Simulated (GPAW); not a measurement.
# How the form of the self-energy moves the gap of WS2 (Tungstenite)

Aim: compare treatments of exchange, screening and correlation for the gap of WS2 (Tungstenite).

Method: LDA and many-body steps on it, plane waves, in GPAW 26.7.0.

Report form: the programs' logs are mostly left out.

The database entry behind the starting cell differs from later determinations by our own check (an axis about 1.4 % long against later determinations), so it need not match the best structure at ambient conditions.

## 1. The structure

Symmetry: P6_3/mmc, No. 194, hexagonal system. Conventional cell: a = 3.180 Å, b = 3.180 Å, c = 12.500 Å, α = 90.00°, β = 90.00°, γ = 120.00°. Nearest to W lie 6 S at 2.41 Å. S has 3 W at 2.41 Å nearest. Farther neighbours and most contacts between anions are not listed.

As a file:

```xyz
6
Lattice="3.1800 0.0000 0.0000 -1.5900 2.7540 0.0000 0.0000 0.0000 12.5000" Properties=species:S:1:pos:R:3 pbc="T T T"
W     0.0000    1.8360    3.1250
W     1.5900    0.9180    9.3750
S     0.0000    1.8360    7.8125
S     1.5900    0.9180    1.5625
S     0.0000    1.8360   10.9375
S     1.5900    0.9180    4.6875
```

The cell and positions come from the Crystallography Open Database and are kept as given unless a step says otherwise. Spin-orbit coupling is left out unless a step names it.

## 2. Empty states on the mesh, 6×6×2 mesh, 258 bands

This step: GPAW 26.7.0; DFT, LDA, plane waves, PAW.

The sums over transitions need many empty states on a uniform mesh; this step solves for them.

File run.py:

```python
import json
import numpy as np
from gpaw.mpi import world
from gpaw import GPAW

calc = GPAW('gs.gpw').fixed_density(kpts={'size': (6, 6, 2), 'gamma': True},
    parallel={'domain': 1, 'band': 1},
    txt='nscf.txt')
calc.diagonalize_full_hamiltonian(nbands=258)
calc.write('full.gpw', mode='all')
res = {}
kpts = calc.get_ibz_k_points()
res['kpts'] = kpts
res['eigenvalues'] = [calc.get_eigenvalues(kpt=k) for k in range(len(kpts))]
res['n_electrons'] = calc.get_number_of_electrons()

if world.rank == 0:
    with open('result.json', 'w') as f:
        json.dump(res, f, default=lambda x: x.tolist())
```

Command:

```console
$ mpirun -n 4 gpaw python run.py
```

Run time: 36 s. Hardware: 4 MPI ranks of Intel Xeon 6975P-C (Granite Rapids), shared host; peak memory 2.7 GiB.

This step gave:

- gap: 0.9686 eV
- k of the valence top: 0, 0, 0
- k of the conduction bottom: 0.3333, -0.1667, 0
- least direct gap: 1.718 eV
- k points computed: 14
- lowest point of the top converged band, above the valence top: 82.3660 eV

On this mesh the gap is 0.969 eV.

## 3. G0W0, Godby-Needs plasmon pole

Now the one-shot GW correction: screening in the RPA, then the self-energy of the levels asked for.

This step: G0W0 with a vertex from the rALDA kernel on LDA, plane waves, PAW.

File run.py:

```python
import json
import numpy as np
from gpaw.mpi import world
from gpaw.response.g0w0 import G0W0

gw = G0W0('full.gpw',
    filename='gw',
    kpts=[0, 4, 8],
    bands=(24, 28),
    ecut=100,
    nbands=248,
    integrate_gamma='WS',
    ppa=True,
    xc='rALDA',
    fxc_mode=None,
    fxc_modes=['GWP', 'GWS', 'GWG'],
    do_GW_too=True)
gw.calculate()
res = {mode: {k: v for k, v in r.items() if k != 'sigma_eskwn'}
       for mode, r in gw.all_results.items()}

if world.rank == 0:
    with open('result.json', 'w') as f:
        json.dump(res, f, default=lambda x: x.tolist())
```

Command:

```console
$ mpirun -n 4 gpaw python run.py
```

The job ended after 21 min (4 MPI ranks; peak memory 6.7 GiB).

Numbers from this step:

```
gap with the vertex in the polarisability    : 1.363 eV
gap with the vertex in the self-energy       : 1.445 eV
gap with the vertex in both                  : 1.414 eV
G0W0 gap on the points computed              : 1.393 eV
least direct G0W0 gap on the computed points : 2.330 eV
Z at the valence top                         : 0.7890
Z at the conduction bottom                   : 0.7974
starting gap on the mesh                     : 0.9686 eV
k of the valence top                         : 0, 0, 0
k of the conduction bottom                   : 0.3333, -0.1667, 0
```

The gap on the mesh goes from 0.97 eV to 1.39 eV, a correction of +0.42 eV.

## 4. G0W0 with rALDA vertex

run.py, as its differences from that of step 3:

```diff
@@ -9,4 +9,4 @@
     bands=(24, 28),
-    ecut=100,
-    nbands=248,
+    ecut=60,
+    nbands=115,
     integrate_gamma='WS',
@@ -14,5 +14,3 @@
     xc='rALDA',
-    fxc_mode=None,
-    fxc_modes=['GWP', 'GWS', 'GWG'],
-    do_GW_too=True)
+    fxc_mode='GWG')
 gw.calculate()
```

Command:

```console
$ mpirun -n 4 gpaw python run.py
```

Wall time 4.5 min (4 MPI ranks); peak memory 3.4 GiB.

Numbers from this step:

- quasiparticle gap on the points computed: 1.377 eV
- least direct quasiparticle gap on the computed points: 2.307 eV
- Z at the valence top: 0.7970
- Z at the conduction bottom: 0.8066
- starting gap on the mesh: 0.9686 eV
- k of the valence top: 0, 0, 0
- k of the conduction bottom: 0.3333, -0.1667, 0

Against G0W0 in GPAW (6×6×2 mesh, 248 bands, screening to 100 eV, Godby-Needs plasmon pole), the gap moves by −0.017 eV.

## 5. The runs together

Times are wall times on 4 MPI ranks of Intel Xeon 6975P-C (Granite Rapids), shared host, good to a factor of about two.

| run | mesh | bands | screening cutoff (eV) | DFT gap (eV) | gap on the mesh (eV) | direct (eV) | time |
| --- | --- | --- | --- | --- | --- | --- | --- |
| G0W0, Godby-Needs plasmon pole | 6×6×2 | 248 | 100 | 0.969 | 1.393 | 2.330 | 21 min |
| G0W0 with rALDA vertex | 6×6×2 | 115 | 60 | 0.969 | 1.377 | 2.307 | 4.5 min |

## 6. Outcome

* G0W0, Godby-Needs plasmon pole: 1.393 eV
* G0W0 with rALDA vertex: 1.377 eV
* known limits: not at the basis limit; no spin-orbit coupling; coarse k mesh

What this shows: G0W0 with rALDA vertex: −0.017 eV against G0W0, Godby-Needs plasmon pole, at other bands or cutoff, so not like for like. With the rALDA kernel as a vertex the gap is 1.36 eV (in the polarisability), 1.44 eV (in the self-energy) and 1.41 eV (in both), against 1.39 eV without. Bands and cutoff are finite, so the gap is not at the basis limit. The miss can reach some tenths of an eV and take either sign; the mesh is an error of its own. These stock PAW sets were not made for GW; the filled d or f shell of W lies in the frozen core, which bears on start and correction. In the G0W0 runs levels were corrected at 3 k points alone, so a gap called «on the mesh» is the least over those, and an edge elsewhere would be missed. The 6×6×2 mesh is coarse for this cell, which bears on the long-range parts of exchange and screening. The many-body steps are scalar-relativistic: spin-orbit coupling is not in them.

[Paths, hosts, dates, memory and timing lines, banners, echoed tables and standing remarks are left out of the program output.]

[Logs are printed without paths, hosts, clocks, repeated set-up lines and the standing remarks that a program may print on its own settings, such as how far it seeks lower states.]

[Runs of the session that timed out or met a known fault of the program may be left out.]

[Hosts, paths, dates, database ids (printed as entryN), source tags and the programs' standing remarks are cut or masked in the printed files.]
